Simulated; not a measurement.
# Magnetic state of MnSn2 from several starts

A self-consistent run ends on one state, which hangs on the start. Several orders of MnSn2 are therefore started and their energies compared.

Method: PBEsol; plane-wave spin-polarised DFT, collinear, default PAW files, self-consistent single point.

In doubt: warnings of the run leave room for a lower electronic state (steps 3, 4, 5), so energies may not be the lowest and differences between runs may mislead.

## Step 1: The structure

It takes space group I4/mcm (No. 140, tetragonal). The conventional cell has a = 6.659 Å, b = 6.659 Å, c = 5.447 Å, α = 90.00°, β = 90.00°, γ = 90.00°. Nearest to Mn lie 2 Mn at 2.72 Å and 8 Sn at 2.84 Å. Sn has 4 Mn at 2.84 Å and 1 Sn at 3.06 Å nearest. Farther neighbours are not listed.

As a file:

```cif
data_structure
_symmetry_space_group_name_H-M 'P 1'
_symmetry_Int_Tables_number 1
_cell_length_a 5.4395
_cell_length_b 5.4395
_cell_length_c 5.4395
_cell_angle_alpha 104.518
_cell_angle_beta 104.518
_cell_angle_gamma 119.909
_cell_volume 120.77
loop_
_atom_site_label
_atom_site_type_symbol
_atom_site_fract_x
_atom_site_fract_y
_atom_site_fract_z
_atom_site_occupancy
Mn1 Mn 0.25000 0.25000 0.00000 1
Mn2 Mn 0.75000 0.75000 0.00000 1
Sn3 Sn 0.66230 0.16230 0.82460 1
Sn4 Sn 0.16230 0.33770 0.50000 1
Sn5 Sn 0.33770 0.83770 0.17540 1
Sn6 Sn 0.83770 0.66230 0.50000 1
```

## Step 2: Start 1: ferro ++

A self-consistent run from these starting moments shows which magnetic state they lead to.

All moments start parallel, the simplest order.

input.yaml reads:

```yaml
crystal:
  lattice:
    - [-3.3295, 3.3295, 2.7235]
    - [3.3295, -3.3295, 2.7235]
    - [3.3295, 3.3295, -2.7235]
  atoms:
    - { symbol: Mn, position: [0.25, 0.25, 0.0], spin: 3.5 }
    - { symbol: Mn, position: [0.75, 0.75, 0.0], spin: 3.5 }
    - { symbol: Sn, position: [0.6623, 0.1623, 0.8246] }
    - { symbol: Sn, position: [0.1623, 0.3377, 0.5] }
    - { symbol: Sn, position: [0.3377, 0.8377, 0.1754] }
    - { symbol: Sn, position: [0.8377, 0.6623, 0.5] }
magnetization:
  spin_polarized: true
kpoints:
  mp_grid: { grid: [10, 10, 10] }
hamiltonian:
  xc: pbesol
scf:
  occupations: { method: fermi_dirac, width: 0.1 }
checkpoint:
  write: ground.run
  compress: false
  write_wavefunctions: false
  write_every: 100000
```

Command:

```bash
> dft run input.yaml --threads 4 --pin off --max-ram 8192MiB --backend cpu --events-out ev --progress --plain --runs-dir out
```

Numbers of over 12 decimals in the logs are rounded to 6 here.

The log of the run:

```text
Engine: dft, aarch64-unknown-linux-gnu
Pseudopotentials: kind: paw
Pseudopotential: Mn, paw, valence charge 15, recommended cutoff 420 eV (normal), Mn.paw
Pseudopotential: Sn, paw, valence charge 14, recommended cutoff 420 eV (normal), Sn.paw
Functional definition: PBEsol
  exchange = pbesol_x
  correlation = pbesol_c
Crystal: 6 atoms, lattice volume = 120.766 Å³
Basis set: ecut = 420 eV, 2345 PW (Γ)
Bands: 56, of which v1, the nominal top of the filled ones, is band 43 counted from 1 (42 counted from 0)
Symmetry: 16 space group operations
Space group: I4/mcm (ITA 140), of the structure as read, at distance tolerance 4.9e-5 Å
Magnetic group: BNS 140.541 (UNI 1201), of the structure as read, at distance tolerance 4.9e-5 Å
k-points: 102 of 1000
Non-local potential: Mn, projectors of the file, l = 0: 3, l = 1: 2, l = 2: 3, l = 3: 1
Non-local potential: Sn, projectors of the file, l = 0: 2, l = 1: 2, l = 2: 2, l = 3: 2
PAW form: soft (Blöchl's): semilocal exchange-correlation on the pseudo side does not see the compensation charge
PAW frozen core: Mn, regenerated for the run's functional, and the local potential with it (the file was generated under x = pbe(κ = 0.804, μ = 0.219515), c = pbe(β = 0.066725))
PAW frozen core: Sn, regenerated for the run's functional, and the local potential with it (the file was generated under x = pbe(κ = 0.804, μ = 0.219515), c = pbe(β = 0.066725))
PAW one-centre angular grid: Mn, 590 points (default); XC on 64 Gauss nodes
PAW one-centre angular grid: Sn, 590 points (default); XC on 64 Gauss nodes
Initial density: superposition of atomic densities (chi_scale 0.1, normalization cell)
Starting moments: Σ|m| = 7 μB on 2 of 6 sites
Initial wavefunctions: pseudopotential atomic-orbital guess
Functional: x = pbesol(κ = 0.804, μ = 0.123457), c = pbesol(β = 0.046)
iter 1 solved again at ethr=2.45e-3 eV; its pass at ethr=3.10e-3 eV (dr2=2.10e0 eV) is discarded
SCF iter   1: F=—  HF=-31535.657006 eV  |F-HF|=—  |Δ(HF+E_count)|=         —  Δρ=3.60e-2 (↑3.60e-2 ↓3.51e-2)  dr2=2.11e0  dr2_m=1.19e0  M=4.810 μB ∫|m|=5.774 μB  β_m=0.30  ethr=2.45e-3  ⟨swp⟩=1.1  Hψ=59091  notcnv=0
Mixer restart at iter 1: flushing history
preconditioner: auto → Kerker (q_TF=auto, 2.578 Å⁻¹)  [metal: Δε(μ)=0.004 eV  Ē_g=16.456 eV  σ=0.100 eV  W_gap=0.01  n_scr=34 (ndim 8)  ℏωp=28.3 eV  f_vac=0.000  D(μ)=3.73/eV (n_scr^D=18)]
spin=Collinear: Kerker preconditioning applied to the charge; magnetization (m = ρ↑ − ρ↓) channel mixes plain (no charge-response kernel on spin).
SCF iter   2: F=—  HF=-31535.850975 eV  |F-HF|=—  |Δ(HF+E_count)|=   1.94e-1  Δρ=2.88e-2 (↑1.75e-2 ↓2.88e-2)  dr2=2.19e0  dr2_m=4.57e-1  M=4.864 μB ∫|m|=5.875 μB  β_m=0.60  ethr=2.45e-3  ⟨swp⟩=2.0  Hψ=13544  notcnv=0
SCF iter   3: F=—  HF=-31536.896436 eV  |F-HF|=—  |Δ(HF+E_count)|=    1.05e0  Δρ=1.54e-2 (↑1.36e-2 ↓1.54e-2)  dr2=9.88e-1  dr2_m=1.69e-1  M=4.604 μB ∫|m|=5.685 μB  β_m=0.80  ethr=2.45e-3  ⟨swp⟩=3.0  Hψ=17888  notcnv=0  defer=36
SCF iter   4: F=—  HF=-31536.489765 eV  |F-HF|=—  |Δ(HF+E_count)|=   4.07e-1  Δρ=3.58e-3 (↑3.15e-3 ↓3.58e-3)  dr2=4.48e-2  dr2_m=7.87e-3  M=4.458 μB ∫|m|=5.612 μB  β_m=0.81  ethr=1.15e-3  ⟨swp⟩=3.0  Hψ=18915  notcnv=0  defer=373
SCF iter   5: F=—  HF=-31536.615821 eV  |F-HF|=—  |Δ(HF+E_count)|=         —  Δρ=5.67e-3 (↑4.05e-3 ↓5.67e-3)  dr2=1.09e-1  dr2_m=9.90e-4  M=4.483 μB ∫|m|=5.644 μB  β_m=0.81  ethr=5.21e-5  ⟨swp⟩=1.8  Hψ=14246  notcnv=0  defer=371
Mixer restart at iter 5: flushing history
SCF iter   6: F=—  HF=-31536.679651 eV  |F-HF|=—  |Δ(HF+E_count)|=   6.38e-2  Δρ=7.38e-3 (↑7.38e-3 ↓2.72e-3)  dr2=1.75e-2  dr2_m=2.48e-2  M=4.620 μB ∫|m|=5.806 μB  β_m=0.71  ethr=5.21e-5  ⟨swp⟩=2.0  Hψ=22477  notcnv=0  defer=375
SCF iter   7: F=—  HF=-31536.660452 eV  |F-HF|=—  |Δ(HF+E_count)|=   1.92e-2  Δρ=2.40e-3 (↑8.93e-4 ↓2.40e-3)  dr2=2.00e-2  dr2_m=6.93e-4  M=4.567 μB ∫|m|=5.752 μB  β_m=0.80  ethr=2.04e-5  ⟨swp⟩=2.0  Hψ=24314  notcnv=0  defer=372
SCF iter   8: F=—  HF=-31536.660263 eV  |F-HF|=—  |Δ(HF+E_count)|=   1.90e-4  Δρ=1.59e-3 (↑1.59e-3 ↓3.88e-4)  dr2=3.13e-3  dr2_m=4.38e-4  M=4.611 μB ∫|m|=5.808 μB  β_m=0.90  ethr=2.04e-5  ⟨swp⟩=2.0  Hψ=15663  notcnv=0  defer=370
SCF iter   9: F=—  HF=-31536.660268 eV  |F-HF|=—  |Δ(HF+E_count)|=   5.60e-6  Δρ=8.29e-4 (↑8.29e-4 ↓1.95e-4)  dr2=8.19e-4  dr2_m=1.24e-4  M=4.604 μB ∫|m|=5.800 μB  β_m=0.81  ethr=3.64e-6  ⟨swp⟩=2.0  Hψ=12500  notcnv=0  defer=370
SCF iter  10: F=—  HF=-31536.660209 eV  |F-HF|=—  |Δ(HF+E_count)|=   5.97e-5  Δρ=2.05e-4 (↑2.05e-4 ↓3.52e-5)  dr2=3.39e-5  dr2_m=1.13e-5  M=4.598 μB ∫|m|=5.793 μB  β_m=0.86  ethr=9.52e-7  ⟨swp⟩=2.0  Hψ=14996  notcnv=0  defer=371
SCF iter  11: F=—  HF=-31536.660202 eV  |F-HF|=—  |Δ(HF+E_count)|=   7.05e-6  Δρ=2.84e-5 (↑2.84e-5 ↓1.14e-5)  dr2=1.50e-6  dr2_m=8.52e-8  M=4.597 μB ∫|m|=5.792 μB  β_m=0.93  ethr=3.94e-8  ⟨swp⟩=2.0  Hψ=19875  notcnv=0  defer=371
SCF iter  12: F=—  HF=-31536.660202 eV  |F-HF|=—  |Δ(HF+E_count)|=   1.45e-7  Δρ=2.14e-6 (↑1.99e-6 ↓2.14e-6)  dr2=2.00e-8  dr2_m=3.73e-11  M=4.596 μB ∫|m|=5.792 μB  β_m=0.96  ethr=1.74e-9  ⟨swp⟩=2.0  Hψ=19927  notcnv=0  defer=371
SCF iter  13: F=-31536.660202 eV  HF=-31536.660202 eV  |F-HF|=7.79e-10  |Δ(HF+E_count)|=   2.51e-9  Δρ=5.54e-7 (↑5.54e-7 ↓4.07e-7)  dr2=1.01e-9  dr2_m=1.38e-11  M=4.596 μB ∫|m|=5.792 μB  ethr=2.33e-11  ⟨swp⟩=1.3  Hψ=27250  notcnv=0
SCF 1 converged in 13 iterations: F = -31536.660202 eV  dr2 = 1.01e-9
  greatest PAW one-centre occupation: 1.001 electrons in one spin orbital (limit 2), on the Mn atom at site 1 (counted from 0), in its partial waves of l = 1
SCF converged after 13 iterations
Magnetization: 4.5964 μB (45.2982 up, 40.7018 down)
Absolute magnetization: 5.8062 μB (∫|ρ↑−ρ↓|, with the PAW one-centre terms)
Spin contamination: 0.3858 ħ² per cell (⟨S²⟩ above its minimum at these occupations)
Per-site moments (μB) at R_I (Å): [(2.511900, 1.123444), (2.511900, 1.123444), (-0.074393, 1.172491), (-0.074393, 1.172491), (-0.074393, 1.172491), (-0.074393, 1.172491)]
Free energy (F): -31536.660202 eV
Harris-Foulkes:  -31536.660202 eV  (|F-HF|=7.79e-10)
Internal energy: -31536.533061 eV  (E = F + TS)
E sigma→0 (E₀):  -31536.596631 eV
Entropy (-TS):   -0.127141 eV (-21.190 meV/atom)
Fermi energy:    13.464458 eV
--- Per-component energies (eV) ---
  E_band       = -681.225839
  E_kinetic    = 1363.668866
  E_local      = -7219.436983  (includes V_loc(G=0)·N_el)
  E_nonlocal   = 371.360006
  E_hartree    = 3756.277575
  E_xc         = -1742.802674
  E_vxc        = -678.412913  (∫ρ·V_xc dr)
  E_paw        = -18811.187154  (= ΣΔE_a)
  E_vpaw       = -2030.957338  (= ΣTr[D̂ρ^β])
  E_aug_tail   = -0.000022  (compensation charges beyond the density's cutoff)
  E_ewald      = -9255.891334
  E_core_change = 1.478660  (= ΣΔE_core)
  E_smearing   = -0.127141  (= −TS)
  E_closure    = -0.000000  (closes the sum)
  Σ components = -31536.660202   (vs F -31536.660202, Δ=0.00e0)
```

Wall time 29 s (4 threads of Arm Neoverse V1, shared host); peak memory 1.2 GiB; 1.9 min of CPU time.

Site moment by atom:

```
atom  site moment (μB)
 Mn1              2.51
 Mn2              2.51
 Sn3             -0.07
 Sn4             -0.07
 Sn5             -0.07
 Sn6             -0.07
```

The run ends ferromagnetic, with moments up to 2.51 μB.

## Step 3: Order 2, typed as antiferro +−

Now an order with opposed moments, at the same cutoff and smearing.

input.yaml, as its differences from that of step 2:

```diff
@@ -7,3 +7,3 @@
     - { symbol: Mn, position: [0.25, 0.25, 0.0], spin: 3.5 }
-    - { symbol: Mn, position: [0.75, 0.75, 0.0], spin: 3.5 }
+    - { symbol: Mn, position: [0.75, 0.75, 0.0], spin: -3.5 }
     - { symbol: Sn, position: [0.6623, 0.1623, 0.8246] }
```

The log of the run:

```text
[...]
Crystal: 6 atoms, lattice volume = 120.766 Å³
Basis set: ecut = 420 eV, 2345 PW (Γ)
Bands: 56, of which v1, the nominal top of the filled ones, is band 43 counted from 1 (42 counted from 0)
Symmetry: 8 space group operations
[...]
k-points: 102 of 1000 (time reversal used)
[...]
Starting moments: Σ|m| = 7 μB on 2 of 6 sites
Starting magnetic order: antiferromagnet; an inversion exchanges its spin sublattices: spin-degenerate at every k-point
[...]
SCF iter  13: F=-31536.507836 eV  HF=-31536.507836 eV  |F-HF|=1.96e-9  |Δ(HF+E_count)|=   1.25e-8  Δρ=7.49e-7 (↑5.56e-7 ↓7.49e-7)  dr2=2.11e-9  dr2_m=3.80e-11  M=-0.000 μB ∫|m|=6.274 μB  ethr=2.87e-11  ⟨swp⟩=1.4  Hψ=26915  notcnv=0
SCF 1 converged in 13 iterations: F = -31536.507836 eV  dr2 = 2.11e-9
[...]
WARN: an SCF from ferromagnetic starting moments (-3.50, -3.50, 0.00, 0.00, 0.00, 0.00 Bohr magnetons, atom by atom) was not made, by what the run has read of turns of its moments that order reads lower: the deck asks for what bars it, or types moments that do (magnetization.spin_polarized, in the input reference, names some of the keys), or the run goes by scf.lower_state_search: light, the default, which as a rule tries one only behind a close that has lost an order of both signs, or on which an open d or half-filled 4f shell of a PAW file has lost a moment that was set nearer to Hund's than to what is left; [rest of the remark cut]
SCF converged after 13 iterations
Magnetization: -0.0000 μB (43.0000 up, 43.0000 down)
Absolute magnetization: 6.2922 μB (∫|ρ↑−ρ↓|, with the PAW one-centre terms)
[...]
Per-site moments (μB) at R_I (Å): [(2.782405, 1.123444), (-2.782408, 1.123444), (3.193731222928328e-8, 1.172491), (3.193731257124071e-8, 1.172491), (3.193731264032094e-8, 1.172491), (3.1937312347658675e-8, 1.172491)]
Free energy (F): -31536.507836 eV
[...]
Internal energy: -31536.337296 eV  (E = F + TS)
E sigma→0 (E₀):  -31536.422566 eV
Entropy (-TS):   -0.170540 eV (-28.423 meV/atom)
Fermi energy:    13.520907 eV
[...]
```

Wall time 49 s (4 threads); peak memory 1.1 GiB; 3.2 min of CPU time.

Site moment by atom:

```
atom  site moment (μB)
 Mn1              2.78
 Mn2             -2.78
 Sn3              0.00
 Sn4              0.00
 Sn5              0.00
 Sn6              0.00
```

The run ends antiferromagnetic, with moments up to 2.78 μB, 25.4 meV an atom above the first run in free energy.

## Step 4: Run 3 (antiferro q=(1/2,1/2,1/2) +−+−)

Wavevectors q are in fractions of the reciprocal vectors of the first cell as typed.

This order needs a doubled cell of 12 atoms.

input.yaml, the sections that differ from step 3:

```yaml
crystal:
  lattice:
    - [-6.659, 6.659, 5.447]
    - [0.0, 0.0, 5.447]
    - [0.0, 6.659, 0.0]
  atoms:
    - { symbol: Mn, position: [0.0, 0.25, 0.0], spin: 3.5 }
    - { symbol: Mn, position: [0.5, 0.25, 0.0], spin: -3.5 }
    - { symbol: Mn, position: [0.0, 0.75, 0.0], spin: 3.5 }
    - { symbol: Mn, position: [0.5, 0.75, 0.0], spin: -3.5 }
    - { symbol: Sn, position: [0.8377, 0.1623, 0.8246] }
    - { symbol: Sn, position: [0.3377, 0.1623, 0.8246] }
    - { symbol: Sn, position: [0.6623, 0.3377, 0.5] }
    - { symbol: Sn, position: [0.1623, 0.3377, 0.5] }
    - { symbol: Sn, position: [0.6623, 0.8377, 0.1754] }
    - { symbol: Sn, position: [0.1623, 0.8377, 0.1754] }
    - { symbol: Sn, position: [0.8377, 0.6623, 0.5] }
    - { symbol: Sn, position: [0.3377, 0.6623, 0.5] }
kpoints:
  mp_grid: { grid: [5, 10, 10] }
# magnetization, hamiltonian, scf, checkpoint: as in step 3
```

The log of the run:

```text
[...]
Crystal: 12 atoms, lattice volume = 241.532 Å³
Basis set: ecut = 420 eV, 4723 PW (Γ)
Bands: 112, of which v1, the nominal top of the filled ones, is band 86 counted from 1 (85 counted from 0)
Symmetry: 16 space group operations
[...]
k-points: 63 of 500
[...]
Starting moments: Σ|m| = 14 μB on 4 of 12 sites
[...]
Free energy (F): -63073.106747 eV
[...]
Internal energy: -63072.754931 eV  (E = F + TS)
E sigma→0 (E₀):  -63072.930839 eV
Entropy (-TS):   -0.351816 eV (-29.318 meV/atom)
Fermi energy:    13.431951 eV
[...]
[key lines of the parts left out:]
SCF converged after 13 iterations
Magnetization: -0.0000 μB (86.0000 up, 86.0000 down)
```

The job ended after 1.7 min (4 threads; peak memory 2.6 GiB; 6.6 min of CPU time).

Site moment by atom:

```
atom  site moment (μB)
 Mn1              2.63
 Mn2             -2.63
 Mn3              2.63
 Mn4             -2.63
 Sn5              0.00
 Sn6              0.00
 Sn7              0.00
 Sn8              0.00
 Sn9              0.00
Sn10              0.00
Sn11              0.00
Sn12              0.00
```

The run ends antiferromagnetic, with moments up to 2.63 μB, 17.8 meV an atom above the first run in free energy.

## Step 5: Start 4: antiferro q=(0,0,1/2) +−−+

The density is converged from the given moments; the state reached depends on that start.

This order needs a doubled cell of 12 atoms.

This run holds the same structure in another cell (a 10.879 → 5.440 Å, c 6.659 → 10.879 Å, α 90.0 → 104.5°, β 52.3 → 104.5°, γ 60.0 → 119.9°).

input.yaml, the sections that differ from step 4:

```yaml
crystal:
  lattice:
    - [-3.3295, 3.3295, 2.7235]
    - [3.3295, -3.3295, 2.7235]
    - [6.659, 6.659, -5.447]
  atoms:
    - { symbol: Mn, position: [0.25, 0.25, 0.0], spin: 3.5 }
    - { symbol: Mn, position: [0.25, 0.25, 0.5], spin: -3.5 }
    - { symbol: Mn, position: [0.75, 0.75, 0.0], spin: -3.5 }
    - { symbol: Mn, position: [0.75, 0.75, 0.5], spin: 3.5 }
    - { symbol: Sn, position: [0.6623, 0.1623, 0.4123] }
    - { symbol: Sn, position: [0.6623, 0.1623, 0.9123] }
    - { symbol: Sn, position: [0.1623, 0.3377, 0.25] }
    - { symbol: Sn, position: [0.1623, 0.3377, 0.75] }
    - { symbol: Sn, position: [0.3377, 0.8377, 0.0877] }
    - { symbol: Sn, position: [0.3377, 0.8377, 0.5877] }
    - { symbol: Sn, position: [0.8377, 0.6623, 0.25] }
    - { symbol: Sn, position: [0.8377, 0.6623, 0.75] }
kpoints:
  mp_grid: { grid: [10, 10, 5] }
# magnetization, hamiltonian, scf, checkpoint: as in step 4
```

The log of the run:

```text
[...]
Crystal: 12 atoms, lattice volume = 241.532 Å³
Basis set: ecut = 420 eV, 4697 PW (Γ)
Bands: 112, of which v1, the nominal top of the filled ones, is band 86 counted from 1 (85 counted from 0)
Symmetry: 8 space group operations
[...]
k-points: 93 of 500
[...]
Starting moments: Σ|m| = 14 μB on 4 of 12 sites
[...]
Free energy (F): -63072.668479 eV
[...]
Internal energy: -63072.276552 eV  (E = F + TS)
E sigma→0 (E₀):  -63072.472515 eV
Entropy (-TS):   -0.391926 eV (-32.661 meV/atom)
Fermi energy:    13.517715 eV
[...]
[key lines of the parts left out:]
SCF converged after 14 iterations
Magnetization: -0.0000 μB (86.0000 up, 86.0000 down)
```

Wall time 2 min (4 threads); peak memory 3.3 GiB.

The run ends antiferromagnetic, with moments up to 2.71 μB, 54.3 meV an atom above the first run in free energy.

## Step 6: The states side by side

Lowest of the starts tried; no proof of the ground state. Ranking, by row:

```
                   typed order        final state  order kept  energy over the lowest (meV an atom)  energy (meV a magnetic atom)  largest moment (μB)  net moment (μB a cell)  atoms
                      ferro ++      ferromagnetic         yes                                     0                             0                2.512                   4.596      6
antiferro q=(1/2,1/2,1/2) +-+-  antiferromagnetic         yes                                  17.8                         53.41                2.632                       0     12
                  antiferro +-  antiferromagnetic         yes                                 25.39                         76.18                2.782                       0      6
    antiferro q=(0,0,1/2) +--+  antiferromagnetic         yes                                 54.33                           163                2.708                       0     12
```

## Step 7: Check by the couplings

Couplings from a run on the lowest state (constrained moments), the nearest shells, then any above a tenth of the largest J:

```
 pair  distance (Å)  mean J (meV)  range within the shell (meV)
Mn–Mn          2.72          13.7                             0
Mn–Mn          4.71         -6.96                             0
Mn–Mn          5.44          4.77                           9.7
Mn–Mn          6.66          1.50                             0
Mn–Mn          7.19         -1.39                           1.8
Mn–Mn          8.17         0.480                             0
Mn–Mn          8.60         -1.01                             0
Mn–Mn          9.42         -1.21                             0
```

With E = −Σ J e·e over ordered pairs, summed pair by pair out to 10.89 Å, the orders cost (meV a magnetic atom):

```
                   typed order  self-consistent  from the couplings
                      ferro ++              0.0                 0.0
antiferro q=(1/2,1/2,1/2) +-+-             53.4                28.3
                  antiferro +-             76.2               -36.1
    antiferro q=(0,0,1/2) +--+            163.0                69.3
```

## Step 8: Outcome

```json
{
 "lowest state found": "ferromagnetic (typed ferro ++)",
 "largest site moment in that state": "2.51 μB",
 "net moment a cell in that state": "4.6 μB",
 "next state": "antiferromagnetic, 53.4 meV a magnetic atom higher"
}
```

Of the runs that finished, the ferromagnetic state from the start «ferro ++» lies lowest, with moments up to 2.51 μB, 53 meV a magnetic atom below the next, an antiferromagnetic state. A coupling run on the lowest state with moments reads a negative rotation (-69 meV a cell at q = (0.10, 0.10, -0.10) of its cell, a point of a coarse mesh), so another order, collinear or not, may lie lower; for orders in the ranking the self-consistent energies outweigh this reading. The couplings rank the orders otherwise than the self-consistent runs; why was not tested. These are free energies at a smearing of 0.1 eV; extrapolated to zero width the step to the next state is 65.6 meV a magnetic atom.

To bear in mind: Only free energies at a smearing of 0.1 eV are compared; with states at the Fermi level the differences shift at zero width. Only 4 distinct end states were reached, which is no proof of the ground state: further patterns and wavevectors are not in the ranking. The cell is a database entry; whether it is the phase that this substance takes at low temperature was not checked, so the results belong to this structure alone.

[Logs and program files are shortened in this print: banners, set-up blocks, solver, clock and traceback lines can be left out without a mark of their own.]

[Logs are printed without paths, hosts, clocks, repeated set-up lines and the standing remarks that a program may print on its own settings, such as how far it seeks lower states.]

[Hosts, paths, dates, database ids (printed as entryN), source tags and the programs' standing remarks are cut or masked in the printed files.]

[Where a cell is said to come from a database of computed structures, the database is the Materials Project.]
